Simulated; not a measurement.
## Ca_B-H in BP (F-43m), charge 0

How does the lattice of BP (F-43m) respond to Ca_B-H at charge 0, and which states lie at the filling edge? The model is a cell of 64 host atoms with 1 Ca put on a site of the host and 1 H added.

Main program and level: unnamed code; plane-wave PAW DFT, r2SCAN; relaxation and single points of a defect supercell.

## 1. Starting point

The cell holds 65 atoms: 31 B, 32 P, 1 Ca and 1 H. Its edges and angles: a = 9.073 Å, b = 9.073 Å, c = 9.073 Å, α = 90.0°, β = 90.0°, γ = 90.0°. It derives from BP (space group F-43m). Nearest the centre at fractional (0.500, 0.500, 0.500): Ca57 at 0.00 Å, P8 at 1.96 Å, P46 at 1.96 Å, P31 at 1.96 Å, P53 at 1.96 Å, B58 at 3.21 Å, B60 at 3.21 Å, B59 at 3.21 Å.

Structure file:

```xyz
65
Lattice="9.0728 0.0000 0.0000 0.0000 0.0000 -9.0728 0.0000 9.0728 0.0000" Properties=species:S:1:pos:R:3 pbc="T T T"
B     0.0000    0.0000    0.0000
B     0.0000    2.2682   -2.2682
B     2.2682    2.2682    0.0000
B     2.2682    0.0000   -2.2682
P     1.1341    3.4023   -1.1341
P     1.1341    1.1341   -3.4023
P     3.4023    1.1341   -1.1341
P     3.4023    3.4023   -3.4023
B     0.0000    4.5364    0.0000
B     0.0000    6.8046   -2.2682
B     2.2682    6.8046    0.0000
B     2.2682    4.5364   -2.2682
P     1.1341    7.9387   -1.1341
P     1.1341    5.6705   -3.4023
P     3.4023    5.6705   -1.1341
P     3.4023    7.9387   -3.4023
B     0.0000    0.0000   -4.5364
B     0.0000    2.2682   -6.8046
B     2.2682    2.2682   -4.5364
B     2.2682    0.0000   -6.8046
P     1.1341    3.4023   -5.6705
P     1.1341    1.1341   -7.9387
P     3.4023    1.1341   -5.6705
P     3.4023    3.4023   -7.9387
B     0.0000    4.5364   -4.5364
B     0.0000    6.8046   -6.8046
B     2.2682    6.8046   -4.5364
B     2.2682    4.5364   -6.8046
P     1.1341    7.9387   -5.6705
P     1.1341    5.6705   -7.9387
P     3.4023    5.6705   -5.6705
P     3.4023    7.9387   -7.9387
B     4.5364    0.0000    0.0000
B     4.5364    2.2682   -2.2682
B     6.8046    2.2682    0.0000
B     6.8046    0.0000   -2.2682
P     5.6705    3.4023   -1.1341
P     5.6705    1.1341   -3.4023
P     7.9387    1.1341   -1.1341
P     7.9387    3.4023   -3.4023
B     4.5364    4.5364    0.0000
B     4.5364    6.8046   -2.2682
B     6.8046    6.8046    0.0000
B     6.8046    4.5364   -2.2682
P     5.6705    7.9387   -1.1341
P     5.6705    5.6705   -3.4023
P     7.9387    5.6705   -1.1341
P     7.9387    7.9387   -3.4023
B     4.5364    0.0000   -4.5364
B     4.5364    2.2682   -6.8046
B     6.8046    2.2682   -4.5364
B     6.8046    0.0000   -6.8046
P     5.6705    3.4023   -5.6705
P     5.6705    1.1341   -7.9387
P     7.9387    1.1341   -5.6705
P     7.9387    3.4023   -7.9387
Ca    4.5364    4.5364   -4.5364
B     4.5364    6.8046   -6.8046
B     6.8046    6.8046   -4.5364
B     6.8046    4.5364   -6.8046
P     5.6705    7.9387   -5.6705
P     5.6705    5.6705   -7.9387
P     7.9387    5.6705   -5.6705
P     7.9387    7.9387   -7.9387
H     2.5737    2.5737   -2.5737
```

Known beforehand: the electronic dielectric constant, 9.30, and the static one, 9.45, computed on the host (DFPT, PBEsol, on the LDA cell), and a cell off the functional's own equilibrium shifts the ionic part.

The cell's shortest repeat is 9.1 Å.

## 2. Relaxation, r2SCAN

Each atom starts 0.05 Å or so off its site in a random direction: a symmetric start keeps its symmetry, and would miss off-centre moves and Jahn–Teller distortions. Forces are taken at the zone centre alone.

File q0.relax_smeared/input.yaml:

```yaml
crystal:
  lattice:
    - [4.53640391, 0.0, 0.0]
    - [0.0, 0.0, -4.53640391]
    - [0.0, 4.53640391, 0.0]
  atoms:
    - { symbol: B, position: [0.0, 0.0, 0.0] }
    - { symbol: B, position: [0.0, 0.5, 0.5] }
    - { symbol: B, position: [0.5, 0.0, 0.5] }
    - { symbol: B, position: [0.5, 0.5, 0.0] }
    - { symbol: P, position: [0.25, 0.25, 0.75] }
    - { symbol: P, position: [0.25, 0.75, 0.25] }
    - { symbol: P, position: [0.75, 0.25, 0.25] }
    - { symbol: P, position: [0.75, 0.75, 0.75] }
  supercell: [2, 2, 2]
  defects:
    - { substitution: { at: 56, symbol: Ca } }
    - { interstitial: { symbol: H, position: [0.283675, 0.283675, 0.283675] } }
basis:
  ecutwfc: 500
  xc_grid: 2
hamiltonian:
  xc: r2scan
kpoints:
  mp_grid: { grid: [1, 1, 1] }
scf:
  occupations: { method: fermi_dirac, width: 0.01 }
  max_iter: 60
output:
  forces: true
  charged_corrections:
    epsilon: 9.3
    static_epsilon: 9.45
    defect_position: [0.5, 0.5, 0.5]
relax:
  f_tol: 0.01
  max_steps: 80
  random_displacement: { amplitude: 0.05, seed: 9240 }
checkpoint:
  write: "../q0.relax_smeared.run"
  compress: false
  write_wavefunctions: true
  write_every: 100000
```

Started as:

```bash
$ dft run input.yaml --threads 4 --pin off --max-ram 7536MiB --backend cpu --events-out ev --progress --plain --runs-dir out
```

Numbers of over 12 decimals in the logs are rounded to 6 here.

Log:

```text
[... repeated set-up lines and file paths are left out, and long positions are rounded to six places ...]
Engine: dft, aarch64-unknown-linux-gnu
Pseudopotentials: kind: paw
Pseudopotential: B, paw, valence charge 3, recommended cutoff 500 eV (meta_gga), B.paw
Pseudopotential: P, paw, valence charge 5, recommended cutoff 500 eV (meta_gga), P.paw
Pseudopotential: Ca, paw, valence charge 10, recommended cutoff 500 eV (meta_gga), Ca.paw
Pseudopotential: H, paw, valence charge 1, recommended cutoff 500 eV (meta_gga), H.paw
Functional definition: r2SCAN
  parameter k0 = 0.174
  parameter k1 = 0.065
  parameter a1 = 4.9479
  exchange = r2scan_x(k0 = k0, k1 = k1, a1 = a1)
  correlation = r2scan_c
Crystal: 65 atoms, lattice volume = 746.836 Å³
Basis set: ecut = 500 eV, 18949 PW (Γ), exchange–correlation on 144×144×144 points (8 copies of the dense FFT grid, shifted against one another)
Bands: 197, of which v1, the nominal top of the filled ones, is band 132 counted from 1 (131 counted from 0)
Symmetry: 1 space group operations
k-points: 1
Non-local potential: B, projectors of the file, l = 0: 2, l = 1: 2, l = 2: 1
Non-local potential: P, projectors of the file, l = 0: 2, l = 1: 2, l = 2: 2
Non-local potential: Ca, projectors of the file, l = 0: 3, l = 1: 2, l = 2: 2
Non-local potential: H, projectors of the file, l = 0: 2, l = 1: 1
PAW form: soft (Blöchl's): semilocal exchange-correlation on the pseudo side does not see the compensation charge
PAW frozen core: B, regenerated for the run's functional (the file was generated under x = pbe(κ = 0.804, μ = 0.219515), c = pbe(β = 0.066725))
PAW frozen core: P, regenerated for the run's functional (the file was generated under x = pbe(κ = 0.804, μ = 0.219515), c = pbe(β = 0.066725))
PAW frozen core: Ca, regenerated for the run's functional (the file was generated under x = pbe(κ = 0.804, μ = 0.219515), c = pbe(β = 0.066725))
PAW one-centre angular grid: B, 302 points (default); XC on 160 Gauss nodes
PAW one-centre angular grid: P, 302 points (default); XC on 160 Gauss nodes
PAW one-centre angular grid: Ca, 302 points (default); XC on 160 Gauss nodes
PAW one-centre angular grid: H, 302 points (default); XC on 160 Gauss nodes
Initial density: superposition of atomic densities (neutral atoms: chi_scale 0, normalization atom), corrected by the library's trained network
Initial wavefunctions: pseudopotential atomic-orbital guess
Functional: x = r2scan, c = r2scan; τ floored in thin density (d = 2e-4 eV/Å³)
SCF iter   1: F=—  HF=-30986.482162 eV  |F-HF|=—  |Δ(HF+E_count)|=         —  Δρ=9.21e-3  dr2=1.50e0  dr2_τ=4.54e0  ethr=1.77e-3  ⟨swp⟩=8.0  Hψ=1014  notcnv=0  defer=30
preconditioner: auto → Resta (q_TF=auto, 2.294 Å⁻¹)  ε∞=4.6  [insulator: Δε(μ)=0.941 eV  Ē_g=11.580 eV  σ=0.010 eV  W_gap=1.00  n_scr=146 (ndim 8)  ℏωp=22.0 eV  f_vac=0.000  D(μ)=0.00/eV (n_scr^D=0)  ε∞_Penn≈4.6]
SCF iter   2: F=—  HF=-30987.738774 eV  |F-HF|=—  |Δ(HF+E_count)|=    1.26e0  Δρ=5.19e-3  dr2=1.44e-1  dr2_τ=1.77e-2  ethr=5.68e-4  ⟨swp⟩=3.0  Hψ=375  notcnv=0  defer=57
SCF iter   3: F=—  HF=-30987.744031 eV  |F-HF|=—  |Δ(HF+E_count)|=   5.26e-3  Δρ=2.84e-3  dr2=3.97e-2  dr2_τ=1.79e-3  ethr=5.47e-5  ⟨swp⟩=3.0  Hψ=282  notcnv=0  defer=57
SCF iter   4: F=—  HF=-30987.749222 eV  |F-HF|=—  |Δ(HF+E_count)|=   5.19e-3  Δρ=3.15e-4  dr2=7.88e-4  dr2_τ=1.22e-4  ethr=1.50e-5  ⟨swp⟩=4.0  Hψ=287  notcnv=0  defer=57
SCF iter   5: F=—  HF=-30987.750062 eV  |F-HF|=—  |Δ(HF+E_count)|=   8.39e-4  Δρ=8.81e-5  dr2=5.57e-5  dr2_τ=3.59e-6  ethr=2.99e-7  ⟨swp⟩=2.0  Hψ=329  notcnv=0  defer=57
SCF iter   6: F=—  HF=-30987.750090 eV  |F-HF|=—  |Δ(HF+E_count)|=   2.81e-5  Δρ=1.86e-5  dr2=3.59e-6  dr2_τ=3.11e-7  ethr=2.11e-8  ⟨swp⟩=2.0  Hψ=271  notcnv=0  defer=57
SCF iter   7: F=-30987.750090 eV  HF=-30987.750090 eV  |F-HF|=1.08e-7  |Δ(HF+E_count)|=   5.12e-7  Δρ=4.51e-6  dr2=2.51e-7  dr2_τ=1.19e-8  ethr=9.47e-10  ⟨swp⟩=5.0  Hψ=543  notcnv=0
SCF 1 converged in 7 iterations: F = -30987.750090 eV  dr2 = 2.51e-7
  greatest PAW one-centre occupation: 0.995 electrons in one spin orbital (limit 2), on the Ca atom at site 56 (counted from 0), in its partial waves of l = 0
relax step   1: F+E_penalty+E_count = -30987.75009008 eV  Δ(F+E_penalty+E_count) = +0.000e0 eV  max|allowed force component| = 9.237e0 eV/Å  Δτ_max = 0.0000 Å  (7 SCF iters, dr2 threshold 2.50e-6 eV, accepted)
[... the SCF cycles and remarks between the steps are left out from here to the last step ...]
relax step   2: F+E_penalty+E_count = -30995.88923678 eV  Δ(F+E_penalty+E_count) = -8.139e0 eV  max|allowed force component| = 4.609e0 eV/Å  Δτ_max = 0.1986 Å  (6 SCF iters, dr2 threshold 1.00e-4 eV, accepted)
relax step   3: F+E_penalty+E_count = -31000.21361850 eV  Δ(F+E_penalty+E_count) = -4.324e0 eV  max|allowed force component| = 1.848e0 eV/Å  Δτ_max = 0.1947 Å  (6 SCF iters, dr2 threshold 1.00e-4 eV, accepted)
relax step   4: F+E_penalty+E_count = -31001.52183127 eV  Δ(F+E_penalty+E_count) = -1.308e0 eV  max|allowed force component| = 1.111e0 eV/Å  Δτ_max = 0.1979 Å  (5 SCF iters, dr2 threshold 1.00e-4 eV, accepted)
relax step   5: F+E_penalty+E_count = -31001.89139612 eV  Δ(F+E_penalty+E_count) = -3.696e-1 eV  max|allowed force component| = 1.956e0 eV/Å  Δτ_max = 0.2000 Å  (5 SCF iters, dr2 threshold 1.00e-4 eV, accepted)
relax step   6: F+E_penalty+E_count = -31002.16578464 eV  Δ(F+E_penalty+E_count) = -2.744e-1 eV  max|allowed force component| = 7.443e-1 eV/Å  Δτ_max = 0.2000 Å  (5 SCF iters, dr2 threshold 1.00e-4 eV, accepted)
relax step   7: F+E_penalty+E_count = -31002.30358080 eV  Δ(F+E_penalty+E_count) = -1.378e-1 eV  max|allowed force component| = 3.481e-1 eV/Å  Δτ_max = 0.2000 Å  (5 SCF iters, dr2 threshold 8.02e-5 eV, accepted)
relax step   8: F+E_penalty+E_count = -31002.34046553 eV  Δ(F+E_penalty+E_count) = -3.688e-2 eV  max|allowed force component| = 3.012e-1 eV/Å  Δτ_max = 0.1951 Å  (5 SCF iters, dr2 threshold 1.75e-5 eV, accepted)
relax step   9: F+E_penalty+E_count = -31002.35468782 eV  Δ(F+E_penalty+E_count) = -1.422e-2 eV  max|allowed force component| = 3.813e-1 eV/Å  Δτ_max = 0.0624 Å  (5 SCF iters, dr2 threshold 1.98e-5 eV, accepted)
relax step  10: F+E_penalty+E_count = -31002.37080232 eV  Δ(F+E_penalty+E_count) = -1.611e-2 eV  max|allowed force component| = 1.133e-1 eV/Å  Δτ_max = 0.0448 Å  (4 SCF iters, dr2 threshold 1.00e-4 eV, accepted)
relax step  11: F+E_penalty+E_count = -31002.37357771 eV  Δ(F+E_penalty+E_count) = -2.775e-3 eV  max|allowed force component| = 5.130e-2 eV/Å  Δτ_max = 0.0375 Å  (5 SCF iters, dr2 threshold 1.13e-6 eV, accepted)
relax step  12: F+E_penalty+E_count = -31002.37416381 eV  Δ(F+E_penalty+E_count) = -5.861e-4 eV  max|allowed force component| = 1.715e-2 eV/Å  Δτ_max = 0.0150 Å  (5 SCF iters, dr2 threshold 2.32e-7 eV, accepted)
SCF iter   1: F=—  HF=-31002.371454 eV  |F-HF|=—  |Δ(HF+E_count)|=         —  Δρ=3.28e-4  dr2=1.03e-3  dr2_τ=6.33e-3  ethr=3.50e-6  ⟨swp⟩=6.0  Hψ=565  notcnv=0  defer=56
SCF iter   2: F=—  HF=-31002.373662 eV  |F-HF|=—  |Δ(HF+E_count)|=   2.21e-3  Δρ=1.72e-4  dr2=2.23e-4  dr2_τ=1.27e-5  ethr=3.89e-7  ⟨swp⟩=2.0  Hψ=368  notcnv=0  defer=56
SCF iter   3: F=—  HF=-31002.373627 eV  |F-HF|=—  |Δ(HF+E_count)|=   3.48e-5  Δρ=3.89e-5  dr2=6.38e-6  dr2_τ=1.21e-6  ethr=8.46e-8  ⟨swp⟩=3.0  Hψ=274  notcnv=0  defer=56
SCF iter   4: F=—  HF=-31002.374267 eV  |F-HF|=—  |Δ(HF+E_count)|=   6.40e-4  Δρ=8.98e-6  dr2=7.90e-7  dr2_τ=8.27e-8  ethr=2.42e-9  ⟨swp⟩=3.0  Hψ=278  notcnv=0  defer=56
SCF iter   5: F=-31002.374267 eV  HF=-31002.374267 eV  |F-HF|=3.33e-9  |Δ(HF+E_count)|=   5.80e-8  Δρ=2.11e-6  dr2=3.06e-8  dr2_τ=2.17e-9  ethr=3.79e-11  ⟨swp⟩=6.0  Hψ=604  notcnv=0
SCF 13 converged in 5 iterations: F = -31002.374267 eV  dr2 = 3.06e-8
relax step  13: F+E_penalty+E_count = -31002.37426709 eV  Δ(F+E_penalty+E_count) = -1.033e-4 eV  max|allowed force component| = 3.474e-3 eV/Å  Δτ_max = 0.0111 Å  (5 SCF iters, accepted)
NSCF: frozen V_eff on 1 k-points
the band table was solved once a step of the walk had ended and its energy, with any forces and stress, was formed, with the checks that follow a solve (1012 applications of the Hamiltonian). They found nothing against the state; [...]
iter 1 solved again at ethr=1.16e-11 eV; its pass at ethr=3.10e-3 eV (dr2=3.06e-8 eV) is discarded
SCF iter   1: F=—  HF=-31002.374267 eV  |F-HF|=—  |Δ(HF+E_count)|=         —  Δρ=2.11e-6  dr2=3.06e-8  dr2_τ=2.17e-9  ethr=1.16e-11  ⟨swp⟩=1.0  Hψ=549  notcnv=0
SCF iter   2: F=-31002.374267 eV  HF=-31002.374267 eV  |F-HF|=5.14e-9  |Δ(HF+E_count)|=   7.06e-9  Δρ=1.27e-6  dr2=8.54e-9  dr2_τ=7.34e-10  ethr=1.16e-11  ⟨swp⟩=4.0  Hψ=467  notcnv=0
SCF 14 converged in 2 iterations: F = -31002.374267 eV  dr2 = 8.54e-9
NSCF: frozen V_eff on 1 k-points
the band table was solved once a step of the walk had ended and its energy, with any forces and stress, was formed, with the checks that follow a solve (724 applications of the Hamiltonian). They found nothing against the state; [...]
SCF converged after 2 iterations
Free energy (F): -31002.374267 eV
Harris-Foulkes:  -31002.374267 eV  (|F-HF|=5.14e-9)
Internal energy: -31002.374267 eV  (E = F + TS)
E sigma→0 (E₀):  -31002.374267 eV
Fermi energy:    10.368131 eV
--- Per-component energies (eV) ---
  E_band       = 563.443367
  E_kinetic    = 4195.637586
  E_local      = -2857.401199  (includes V_loc(G=0)·N_el)
  E_nonlocal   = 1470.353041
  E_hartree    = 818.145126
  E_xc         = -3046.256361
  E_vxc        = -3649.589181  (∫ρ·V_xc dr)
  E_paw        = -21773.467141  (= ΣΔE_a)
  E_vpaw       = -401.145149  (= ΣTr[D̂ρ^β])
  E_aug_tail   = -0.000523  (compensation charges beyond the density's cutoff)
  E_vtau       = 169.298231  (kinetic-family band-sum trace: ∫τ·v_τ [+ j·A + Jᵃ·Aᵃ] dr)
  E_ewald      = -9805.685478
  E_core_change = -3.699318  (= ΣΔE_core)
  E_smearing   = -0.000000  (= −TS)
  E_closure    = -0.000000  (closes the sum)
  Σ components = -31002.374267   (vs F -31002.374267, Δ=0.00e0)
--- Forces (eV/Å), atoms counted from 1 ---
  atom   1  B      0.00025801    -0.00052384     0.00057553
  atom   2  B     -0.00029556    -0.00035609    -0.00195540
  [... 5 atoms left out ...]
  atom   8  P      0.00114700    -0.00080493    -0.00010081
  [... 3 atoms left out ...]
  atom  12  B     -0.00049409     0.00024077    -0.00033891
  [... 6 atoms left out ...]
  atom  19  B      0.00013013     0.00101129    -0.00023682
  [... 7 atoms left out ...]
  atom  27  B     -0.00014675     0.00004947    -0.00028228
  [... 3 atoms left out ...]
  atom  31  P     -0.00273626     0.00133303    -0.00179061
  [... 10 atoms left out ...]
  atom  42  B      0.00058939     0.00070931     0.00058719
  [... 1 atom left out ...]
  atom  44  B      0.00037332    -0.00028637    -0.00001111
  [... 1 atom left out ...]
  atom  46  P      0.00085700     0.00139832    -0.00131084
  [... 6 atoms left out ...]
  atom  53  P      0.00347661    -0.00217553    -0.00305666
  [... 3 atoms left out ...]
  atom  57  Ca    -0.00028529    -0.00076301     0.00280478
  [... 8 atoms left out ...]
  max |Σ_I F_I| component: 1.51e-3 eV/Å
--- Band table (eV) ---
  k-point 0: bands = ["-31.7314", "-12.3652", "-12.0443", "-12.0391", [... 189 left out ...] "16.3256", "16.3817", "16.5451", "16.5808"]
--- Relaxed structure (13 steps of the walk, 13 accepted, 0 SCFs on fresh bases) ---
  F+E_penalty+E_count = -31002.37426709 eV   max|allowed force component| = 3.474e-3 eV/Å
  atoms:
    - { symbol: B, position: [0.000238, 0.002670, 0.000813] }
    - { symbol: B, position: [-0.002143, 0.252881, 0.250855] }
    [... 5 atoms left out ...]
    - { symbol: P, position: [0.322380, 0.333365, 0.322927] }
    [... 3 atoms left out ...]
    - { symbol: B, position: [0.244235, 0.247525, 0.504435] }
    [... 6 atoms left out ...]
    - { symbol: B, position: [0.243506, 0.511110, 0.244083] }
    [... 7 atoms left out ...]
    - { symbol: B, position: [0.246948, 0.505549, 0.754411] }
    [... 3 atoms left out ...]
    - { symbol: P, position: [0.365506, 0.636977, 0.634963] }
    [... 10 atoms left out ...]
    - { symbol: B, position: [0.499374, 0.247353, 0.757157] }
    [... 1 atom left out ...]
    - { symbol: B, position: [0.756545, 0.247382, 0.499897] }
    [... 1 atom left out ...]
    - { symbol: P, position: [0.680786, 0.329595, 0.681317] }
    [... 6 atoms left out ...]
    - { symbol: P, position: [0.634192, 0.636549, 0.366229] }
    [... 3 atoms left out ...]
    - { symbol: Ca, position: [0.502334, 0.425727, 0.503738] }
    [... 8 atoms left out ...]
```

It took 93 s on 4 threads of Arm Neoverse V1, shared host; peak memory 1.1 GiB; 5.9 min of CPU time.

Relaxation path:

| step | energy less that of the first step (eV) | largest force component (eV/Å) |
| --- | --- | --- |
| 1 | 0.0000 | 9.2373 |
| 2 | -8.1391 | 4.6092 |
| 3 | -12.4635 | 1.8475 |
| 4 | -13.7717 | 1.1106 |
| 5 | -14.1413 | 1.9560 |
| 6 | -14.4157 | 0.7443 |
| 7 | -14.5535 | 0.3481 |
| 8 | -14.5904 | 0.3012 |
| 9 | -14.6046 | 0.3813 |
| 10 | -14.6207 | 0.1133 |
| 11 | -14.6235 | 0.0513 |
| 12 | -14.6241 | 0.0172 |
| 13 | -14.6242 | 0.0035 |

The atoms that moved most (Å, from the sites as typed, ahead of the random displacement, the mean shift of all atoms taken out):

| atom | dx | dy | dz | length |
| --- | --- | --- | --- | --- |
| P46 | 0.510 | 0.510 | 0.408 | 0.829 |
| P8 | -0.473 | -0.473 | 0.374 | 0.767 |
| H65 | -0.419 | -0.418 | 0.392 | 0.710 |
| Ca57 | 0.026 | 0.033 | 0.670 | 0.671 |
| P31 | -0.082 | 0.089 | -0.112 | 0.165 |
| P53 | 0.088 | -0.081 | -0.108 | 0.161 |
| B59 | 0.066 | 0.066 | -0.093 | 0.132 |
| B19 | -0.055 | -0.055 | -0.105 | 0.130 |

The largest force component ends at 0.0035 eV/Å, within the tolerance of 0.01 eV/Å. The energy fell by 14.62 eV, counted from the randomly displaced start.

The atoms nearest to the centre after the run:

| atom | distance (Å) |
| --- | --- |
| Ca57 | 0.675 |
| P53 | 2.119 |
| P31 | 2.129 |
| P8 | 2.732 |
| P46 | 2.790 |
| B50 | 3.246 |
| B51 | 3.249 |
| B60 | 3.251 |
| B28 | 3.251 |
| B27 | 3.256 |
| B34 | 3.256 |
| B58 | 3.257 |
| B12 | 3.261 |
| B44 | 3.267 |
| B42 | 3.271 |
| B19 | 3.289 |

Neighbours of the added atoms: H65: P8 1.38, P5 2.00, P7 2.00 Å.

(Continued in part 2 of 2.)

[Logs are printed without paths, hosts, clocks, repeated set-up lines and the standing remarks that a program may print on its own settings, such as how far it seeks lower states.]

[Hosts, paths, dates, database ids (printed as entryN), source tags and the programs' standing remarks are cut or masked in the printed files.]

[A defect's name tells the site on which it was built; relaxed atoms can leave that site.]

[For some hosts the program warned that the k-mesh of the response run may be too coarse for force constants and the static dielectric constant; such warnings are not shown here.]
